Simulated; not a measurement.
**O_i (6-fold void) (+1) in a 96-atom cell of TiO2 (Pbcn)**

Aim: the structure, spin and electronic states of O_i (6-fold void) in TiO2 (Pbcn) with charge +1. The model is a cell of 96 host atoms with 1 O put in.

Program: an electronic-structure code. Level of theory: plane-wave PAW DFT, r2SCAN and PBEsol; relaxation and single points of a defect supercell at fixed charge in a uniform background. Results are calculated unless marked as measured.

## 1. Starting point

The cell holds 97 atoms: 32 Ti and 65 O. Its edges and angles: a = 9.092 Å, b = 11.028 Å, c = 9.789 Å, α = 90.0°, β = 90.0°, γ = 90.0°. It derives from TiO2 (space group Pbcn). Nearest the centre at fractional (0.000, 0.309, 0.375): O97 at 0.00 Å, O57 at 1.97 Å, O12 at 1.97 Å, O55 at 1.97 Å, O6 at 1.97 Å, O65 at 2.04 Å, O8 at 2.04 Å, Ti1 at 2.30 Å. The cell carries charge +1.

Known beforehand: the electronic dielectric constant, (8.12, 6.56, 7.66), and the static one, (96.87, 32.60, 88.34), computed on the host (DFPT, PBEsol, on the r2SCAN cell), and a cell off the functional's own equilibrium shifts the ionic part.

The cell's shortest repeat is 9.1 Å.

The run is spin-polarised, with the moment locked to 1 μB.

## 2. Relaxing the atoms, r2SCAN

Each atom starts 0.05 Å or so off its site in a random direction: a symmetric start keeps its symmetry, and would miss off-centre moves and Jahn–Teller distortions. Forces are taken at one point at (¼, ¼, ¼). The cell holds 1 electron fewer than the neutral one, with a uniform background that keeps it neutral on the whole. The electron count is odd, so at least one spin is unpaired; this run locks the moment at 1 μB.

qp1_M1.relax/input.yaml

```yaml
crystal:
  lattice:
    - [9.09218302, 0.0, 0.0]
    - [0.0, 11.02768453, 0.0]
    - [0.0, 0.0, 9.78927108]
  atoms:
    - { symbol: Ti, position: [0.25, 0.33790859, 0.375] }
    - { symbol: Ti, position: [0.0, 0.41209141, 0.125] }
    - { symbol: Ti, position: [0.25, 0.16209141, 0.125] }
    - { symbol: Ti, position: [0.0, 0.08790859, 0.375] }
    - { symbol: O, position: [0.36443559, 0.30908112, 0.04041709] }
    - { symbol: O, position: [0.11443559, 0.44091888, 0.45958291] }
    - { symbol: O, position: [0.38556441, 0.44091888, 0.29041709] }
    - { symbol: O, position: [0.13556441, 0.30908112, 0.20958291] }
    - { symbol: O, position: [0.36443559, 0.19091888, 0.29041709] }
    - { symbol: O, position: [0.11443559, 0.05908112, 0.20958291] }
[... 1 atom line left out ...]
    - { symbol: O, position: [0.13556441, 0.19091888, 0.45958291] }
[... 1 atom line left out ...]
    - { symbol: Ti, position: [0.0, 0.41209141, 0.625] }
    - { symbol: Ti, position: [0.25, 0.16209141, 0.625] }
[... 1 atom line left out ...]
    - { symbol: O, position: [0.36443559, 0.30908112, 0.54041709] }
    - { symbol: O, position: [0.11443559, 0.44091888, 0.95958291] }
[... 1 atom line left out ...]
    - { symbol: O, position: [0.13556441, 0.30908112, 0.70958291] }
[... 1 atom line left out ...]
    - { symbol: O, position: [0.11443559, 0.05908112, 0.70958291] }
    - { symbol: O, position: [0.38556441, 0.05908112, 0.54041709] }
    - { symbol: O, position: [0.13556441, 0.19091888, 0.95958291] }
[... 3 atom lines left out ...]
    - { symbol: Ti, position: [0.0, 0.58790859, 0.375] }
[... 1 atom line left out ...]
    - { symbol: O, position: [0.11443559, 0.94091888, 0.45958291] }
[... 3 atom lines left out ...]
    - { symbol: O, position: [0.11443559, 0.55908112, 0.20958291] }
[... 1 atom line left out ...]
    - { symbol: O, position: [0.13556441, 0.69091888, 0.45958291] }
[... 9 atom lines left out ...]
    - { symbol: O, position: [0.11443559, 0.55908112, 0.70958291] }
[... 2 atom lines left out ...]
    - { symbol: Ti, position: [0.75, 0.33790859, 0.375] }
[... 1 atom line left out ...]
    - { symbol: Ti, position: [0.75, 0.16209141, 0.125] }
[... 1 atom line left out ...]
    - { symbol: O, position: [0.86443559, 0.30908112, 0.04041709] }
    - { symbol: O, position: [0.61443559, 0.44091888, 0.45958291] }
    - { symbol: O, position: [0.88556441, 0.44091888, 0.29041709] }
    - { symbol: O, position: [0.63556441, 0.30908112, 0.20958291] }
    - { symbol: O, position: [0.86443559, 0.19091888, 0.29041709] }
    - { symbol: O, position: [0.61443559, 0.05908112, 0.20958291] }
    - { symbol: O, position: [0.88556441, 0.05908112, 0.04041709] }
    - { symbol: O, position: [0.63556441, 0.19091888, 0.45958291] }
[... 2 atom lines left out ...]
    - { symbol: Ti, position: [0.75, 0.16209141, 0.625] }
[... 1 atom line left out ...]
    - { symbol: O, position: [0.86443559, 0.30908112, 0.54041709] }
[... 1 atom line left out ...]
    - { symbol: O, position: [0.88556441, 0.44091888, 0.79041709] }
    - { symbol: O, position: [0.63556441, 0.30908112, 0.70958291] }
    - { symbol: O, position: [0.86443559, 0.19091888, 0.79041709] }
[... 1 atom line left out ...]
    - { symbol: O, position: [0.88556441, 0.05908112, 0.54041709] }
[... 7 atom lines left out ...]
    - { symbol: O, position: [0.88556441, 0.94091888, 0.29041709] }
[... 1 atom line left out ...]
    - { symbol: O, position: [0.86443559, 0.69091888, 0.29041709] }
[... 1 atom line left out ...]
    - { symbol: O, position: [0.88556441, 0.55908112, 0.04041709] }
[... 11 atom lines left out ...]
    - { symbol: O, position: [0.88556441, 0.55908112, 0.54041709] }
[... 1 atom line left out ...]
    - { symbol: O, position: [0.0, 0.308589, 0.375] }
  host:
    repeats: [2, 2, 2]
    atoms:
      - { symbol: Ti, position: [0.5, 0.67581718, 0.75] }
      - { symbol: Ti, position: [0.0, 0.82418282, 0.25] }
      # ... 10 more atoms of the perfect host
total_charge: 1
basis:
  ecutwfc: 500
  xc_grid: 2
hamiltonian:
  xc: r2scan
  pseudopotentials: { kind: paw, paw: { folder: soft_1 } }
kpoints:
  mp_grid: { grid: [1, 1, 1], shift: [0.25, 0.25, 0.25] }
magnetization:
  spin_polarized: true
  initial_magnetization: 1
  spin_locking: { lock_magnetization: hard }
scf:
  occupations: { method: fixed }
  max_iter: 60
output:
  forces: true
  charged_corrections:
    epsilon: [8.12, 6.56, 7.66]
    static_epsilon: [96.87, 32.6, 88.34]
    defect_position: [0.0, 0.308589, 0.375]
relax:
  f_tol: 0.02
  max_steps: 80
  random_displacement: { amplitude: 0.05, seed: 3316 }
checkpoint:
  write: "../qp1_M1.relax.run"
  compress: false
  write_wavefunctions: true
  write_every: 100000
```

Launch:

```sh
dft run input.yaml --threads 32 --pin off --max-ram 56524MiB --backend cuda --events-out ev --progress --plain --runs-dir out --max-vram 78GiB
```

Numbers of over 12 decimals in the logs are rounded to 6 here.

The program printed:

```text
[... repeated set-up lines and file paths are left out, and long positions are rounded to six places ...]
Warning: This run holds its total moment fixed (magnetization.spin_locking.lock_magnetization: hard) and mixes its density by anderson or broyden (scf.mixing.algorithm, typed or taken by auto). [...]
Engine: dft, aarch64-unknown-linux-gnu
Pseudopotentials: kind: paw
Pseudopotential: Ti, paw, valence charge 12, recommended cutoff 500 eV (meta_gga), soft_1/Ti.paw
Pseudopotential: O, paw, valence charge 6, recommended cutoff 500 eV (meta_gga), soft_1/O.paw
Functional definition: r2SCAN
  parameter k0 = 0.174
  parameter k1 = 0.065
  parameter a1 = 4.9479
  exchange = r2scan_x(k0 = k0, k1 = k1, a1 = a1)
  correlation = r2scan_c
[...]
Crystal: 97 atoms, lattice volume = 981.528 Å³
Basis set: ecut = 500 eV, 24899 PW (Γ), exchange–correlation on 144×162×144 points (8 copies of the dense FFT grid, shifted against one another)
Bands: 484, of which v1, the nominal top of the filled ones, is band 387 counted from 1 (386 counted from 0)
Symmetry: 1 space group operations
k-points: 1
Non-local potential: Ti, projectors of the file, l = 0: 3, l = 1: 2, l = 2: 3, l = 3: 1
Non-local potential: O, projectors of the file, l = 0: 2, l = 1: 2, l = 2: 1
PAW form: soft (Blöchl's): semilocal exchange-correlation on the pseudo side does not see the compensation charge
PAW frozen core: Ti, regenerated for the run's functional (the file was generated under x = pbe(κ = 0.804, μ = 0.219515), c = pbe(β = 0.066725))
PAW frozen core: O, regenerated for the run's functional (the file was generated under x = pbe(κ = 0.804, μ = 0.219515), c = pbe(β = 0.066725))
PAW one-centre angular grid: Ti, 590 points (default); XC on 160 Gauss nodes
PAW one-centre angular grid: O, 302 points (default); XC on 160 Gauss nodes
Initial density: superposition of atomic densities (chi_scale 0.1, normalization cell, long waves kept (reshape's long-wave potential 0.26 eV rms))
Starting moments: Σ|m| = 1 μB on 97 of 97 sites
Initial wavefunctions: pseudopotential atomic-orbital guess
[...]
Functional: x = r2scan, c = r2scan; τ floored in thin density (d = 2e-4 eV/Å³)
SCF iter   1: F=—  HF=-117253.650245 eV  |F-HF|=—  |Δ(HF+E_count)|=         —  Δρ=5.26e-2 (↑5.19e-2 ↓5.26e-2)  dr2=1.80e2  dr2_τ=3.26e0  dr2_m=4.18e-2  M=1.000 μB ∫|m|=1.031 μB  β_m=1.20  ethr=3.10e-3  ⟨swp⟩=3.0  Hψ=2636  notcnv=0  defer=166
preconditioner: auto → Resta (q_TF=auto, 2.622 Å⁻¹)  ε∞=7.2  [insulator: Δε(μ)=0.036 eV  Ē_g=10.807 eV  n_scr=286 (ndim 8)  ℏωp=26.9 eV  f_vac=0.000  ε∞_Penn≈7.2]
spin=Collinear: Resta preconditioning applied to the charge; magnetization (m = ρ↑ − ρ↓) channel mixes plain (no charge-response kernel on spin).
SCF iter   2: F=—  HF=-117246.437150 eV  |F-HF|=—  |Δ(HF+E_count)|=    7.21e0  Δρ=3.24e-2 (↑3.24e-2 ↓2.80e-2)  dr2=2.81e1  dr2_τ=1.14e0  dr2_m=4.08e-1  M=1.000 μB ∫|m|=1.185 μB  β_m=1.20  ethr=3.10e-3  ⟨swp⟩=4.0  Hψ=1955  notcnv=0  defer=182  κ⁻¹=1.0e0(r=1)
[...]
SCF iter  18: F=-117249.842470 eV  HF=-117249.842467 eV  |F-HF|=2.78e-6  |Δ(HF+E_count)|=   2.33e-5  Δρ=6.79e-6 (↑6.79e-6 ↓4.14e-6)  dr2=4.00e-7  dr2_τ=1.15e-8  dr2_m=1.29e-7  M=1.000 μB ∫|m|=2.689 μB  ethr=1.25e-10  ⟨swp⟩=1.0  Hψ=3431  notcnv=0
SCF 1 converged in 18 iterations: F = -117249.842470 eV  dr2 = 4.00e-7
  greatest PAW one-centre occupation: 1.000 electrons in one spin orbital (limit 2), on the Ti atom at site 61 (counted from 0), in its partial waves of l = 0
relax step   1: F+E_penalty+E_count = -117249.84247011 eV  Δ(F+E_penalty+E_count) = +0.000e0 eV  max|allowed force component| = 2.083e0 eV/Å  Δτ_max = 0.0000 Å  (18 SCF iters, dr2 threshold 1.00e-5 eV, accepted)
[... the SCF cycles and remarks between the steps are left out from here to the last step ...]
relax step   3: F+E_penalty+E_count = -117252.44823128 eV  Δ(F+E_penalty+E_count) = -5.253e-1 eV  max|allowed force component| = 9.899e-1 eV/Å  Δτ_max = 0.2000 Å  (9 SCF iters, dr2 threshold 3.51e-5 eV, accepted)
relax step   5: F+E_penalty+E_count = -117253.08470425 eV  Δ(F+E_penalty+E_count) = -3.030e-1 eV  max|allowed force component| = 1.902e0 eV/Å  Δτ_max = 0.1956 Å  (15 SCF iters, dr2 threshold 1.00e-4 eV, accepted)
relax step   7: F+E_penalty+E_count = -117254.15616015 eV  Δ(F+E_penalty+E_count) = -6.425e-1 eV  max|allowed force component| = 2.773e0 eV/Å  Δτ_max = 0.1902 Å  (10 SCF iters, dr2 threshold 1.00e-4 eV, accepted)
relax step   9: F+E_penalty+E_count = -117254.67892001 eV  Δ(F+E_penalty+E_count) = -1.523e-1 eV  max|allowed force component| = 1.041e0 eV/Å  Δτ_max = 0.2000 Å  (8 SCF iters, dr2 threshold 1.00e-4 eV, accepted)
relax step  11: F+E_penalty+E_count = -117254.89823655 eV  Δ(F+E_penalty+E_count) = -1.377e-1 eV  max|allowed force component| = 3.565e-1 eV/Å  Δτ_max = 0.2000 Å  (9 SCF iters, dr2 threshold 2.61e-5 eV, accepted)
relax step  13: F+E_penalty+E_count = -117255.02871622 eV  Δ(F+E_penalty+E_count) = -2.775e-2 eV  max|allowed force component| = 3.592e-1 eV/Å  Δτ_max = 0.0467 Å  (6 SCF iters, dr2 threshold 1.00e-4 eV, accepted)
relax step  15: F+E_penalty+E_count = -117255.03963786 eV  Δ(F+E_penalty+E_count) = -1.092e-2 eV  max|allowed force component| = 4.237e-2 eV/Å  Δτ_max = 0.0231 Å  (10 SCF iters, accepted)
relax step  17: F+E_penalty+E_count = -117255.04255714 eV  Δ(F+E_penalty+E_count) = -2.919e-3 eV  max|allowed force component| = 8.449e-2 eV/Å  Δτ_max = 0.0442 Å  (11 SCF iters, accepted)
relax step  19: F+E_penalty+E_count = -117255.04339022 eV  Δ(F+E_penalty+E_count) = -3.929e-4 eV  max|allowed force component| = 3.495e-2 eV/Å  Δτ_max = 0.0061 Å  (7 SCF iters, dr2 threshold 9.35e-7 eV, accepted)
[...]
relax step  21: F+E_penalty+E_count = -117255.04349648 eV  Δ(F+E_penalty+E_count) = -8.120e-9 eV  max|allowed force component| = 1.585e-2 eV/Å  Δτ_max = 0.0000 Å  (2 SCF iters, accepted)
[...]
- { symbol: Ti, position: [-0.000794, 0.590506, 0.875884] }
    - { symbol: O, position: [0.367521, 0.809927, 0.540026] }
    - { symbol: O, position: [0.115524, 0.942743, 0.959214] }
    - { symbol: O, position: [0.386401, 0.942657, 0.787405] }
    - { symbol: O, position: [0.136362, 0.809803, 0.711533] }
    - { symbol: O, position: [0.364783, 0.693334, 0.792303] }
    - { symbol: O, position: [0.114627, 0.560615, 0.711000] }
    - { symbol: O, position: [0.383615, 0.561530, 0.542665] }
    - { symbol: O, position: [0.136111, 0.693033, 0.960422] }
    - { symbol: Ti, position: [0.741170, 0.355592, 0.380752] }
    - { symbol: Ti, position: [0.501604, 0.413373, 0.127333] }
    - { symbol: Ti, position: [0.731766, 0.161164, 0.100864] }
    - { symbol: Ti, position: [0.504274, 0.091627, 0.375716] }
    - { symbol: O, position: [0.861322, 0.306439, 0.043765] }
    - { symbol: O, position: [0.610930, 0.450326, 0.466481] }
    - { symbol: O, position: [0.881013, 0.451413, 0.289148] }
    - { symbol: O, position: [0.642278, 0.308384, 0.212124] }
    - { symbol: O, position: [0.856251, 0.141028, 0.276319] }
    - { symbol: O, position: [0.610167, 0.060249, 0.204887] }
    - { symbol: O, position: [0.882724, 0.057853, 0.038069] }
    - { symbol: O, position: [0.643635, 0.196535, 0.454517] }
    - { symbol: Ti, position: [0.750373, 0.343750, 0.871863] }
    - { symbol: Ti, position: [0.494866, 0.415948, 0.633457] }
    - { symbol: Ti, position: [0.752944, 0.165284, 0.624515] }
    - { symbol: Ti, position: [0.490944, 0.082649, 0.867445] }
    - { symbol: O, position: [0.859024, 0.317636, 0.545656] }
    - { symbol: O, position: [0.615445, 0.443140, 0.962375] }
    - { symbol: O, position: [0.886400, 0.444906, 0.791971] }
    - { symbol: O, position: [0.635420, 0.312538, 0.710351] }
    - { symbol: O, position: [0.865045, 0.194392, 0.790777] }
    - { symbol: O, position: [0.616854, 0.061807, 0.707828] }
    - { symbol: O, position: [0.890024, 0.061654, 0.541050] }
    - { symbol: O, position: [0.627426, 0.194975, 0.949731] }
    - { symbol: Ti, position: [0.753740, 0.836035, 0.375817] }
    - { symbol: Ti, position: [0.501009, 0.912452, 0.126869] }
    - { symbol: Ti, position: [0.749708, 0.662157, 0.127124] }
    - { symbol: Ti, position: [0.498348, 0.591688, 0.378171] }
    - { symbol: O, position: [0.865658, 0.808574, 0.040862] }
    - { symbol: O, position: [0.618293, 0.944638, 0.457507] }
    - { symbol: O, position: [0.895424, 0.929209, 0.293025] }
    - { symbol: O, position: [0.636363, 0.809581, 0.210394] }
    - { symbol: O, position: [0.863925, 0.691421, 0.291478] }
    - { symbol: O, position: [0.614346, 0.559470, 0.213565] }
    - { symbol: O, position: [0.885219, 0.559940, 0.040535] }
    - { symbol: O, position: [0.635283, 0.693712, 0.461956] }
    - { symbol: Ti, position: [0.748022, 0.839054, 0.877354] }
    - { symbol: Ti, position: [0.504997, 0.913708, 0.619611] }
    - { symbol: Ti, position: [0.749711, 0.663177, 0.627412] }
    - { symbol: Ti, position: [0.499076, 0.591259, 0.878716] }
    - { symbol: O, position: [0.865478, 0.810283, 0.543274] }
    - { symbol: O, position: [0.615260, 0.943459, 0.960667] }
    - { symbol: O, position: [0.885395, 0.942910, 0.791998] }
    - { symbol: O, position: [0.636726, 0.811368, 0.710912] }
    - { symbol: O, position: [0.864709, 0.693139, 0.791700] }
    - { symbol: O, position: [0.613793, 0.561789, 0.713820] }
    - { symbol: O, position: [0.886156, 0.561876, 0.541481] }
    - { symbol: O, position: [0.635742, 0.693751, 0.962019] }
    - { symbol: O, position: [-0.080219, 0.235780, 0.331489] }
```

Wall time 37 s (1 × NVIDIA GB200 with 32 threads of Arm Neoverse V2, shared host); peak memory 2.9 GiB; 2 min of CPU time.

The steps of the relaxation:

| step | energy less that of the first step (eV) | largest force component (eV/Å) |
| --- | --- | --- |
| 1 | 0.0000 | 2.0830 |
| 2 | -2.0805 | 0.7493 |
| 3 | -2.6058 | 0.9899 |
| 4 | -2.9392 | 1.5330 |
| 5 | -3.2422 | 1.9025 |
| 6 | -3.6712 | 2.5383 |
| 7 | -4.3137 | 2.7728 |
| 8 | -4.6842 | 1.1094 |
| 9 | -4.8365 | 1.0410 |
| 10 | -4.9180 | 0.4102 |
| 11 | -5.0558 | 0.3565 |
| 12 | -5.1585 | 0.5554 |
| 13 | -5.1862 | 0.3592 |
| 14 | -5.1768 | 0.5906 |
| 15 | -5.1972 | 0.0424 |
| 16 | -5.1870 | 0.1481 |
| 17 | -5.2001 | 0.0845 |
| 18 | -5.2005 | 0.0508 |
| 19 | -5.2009 | 0.0349 |
| 20 | -5.2010 | 0.0159 |
| 21 | -5.2010 | 0.0159 |

Relaxation steps 14, 16 were tried and not accepted.

The atoms that moved most (Å, from the sites as typed, ahead of the random displacement, the mean shift of all atoms taken out):

```csv
atom,dx,dy,dz,length
O97,-0.727,-0.807,-0.429,1.168
O57,-0.072,-0.554,-0.141,0.576
Ti51,-0.164,-0.014,-0.239,0.290
Ti4,0.194,-0.179,0.088,0.278
Ti49,-0.078,0.191,0.053,0.213
O79,0.092,-0.133,0.023,0.163
O12,0.143,-0.032,0.031,0.149
O72,-0.072,0.041,-0.099,0.129
```

The largest force component ends at 0.0159 eV/Å, within the tolerance of 0.02 eV/Å. The energy fell by 5.20 eV, counted from the randomly displaced start.

Neighbours of O97 at the end:

```
atom  distance (Å)
 O57         1.310
 Ti4         2.092
Ti49         2.148
 O65         2.349
 O55         2.439
  O8         2.446
 O12         2.520
 O60         2.818
 O71         2.823
```

Among the atoms that came to bonding distance: O57–O97 1.31 Å (from 1.97).

[end of part 1 of 2]

[Logs are printed without paths, hosts, clocks, repeated set-up lines and the standing remarks that a program may print on its own settings, such as how far it seeks lower states.]

[Hosts, paths, dates, database ids (printed as entryN), source tags and the programs' standing remarks are cut or masked in the printed files.]

[A defect's name tells the site on which it was built; relaxed atoms can leave that site.]

[For some hosts the program warned that the k-mesh of the response run may be too coarse for force constants and the static dielectric constant; such warnings are not shown here.]
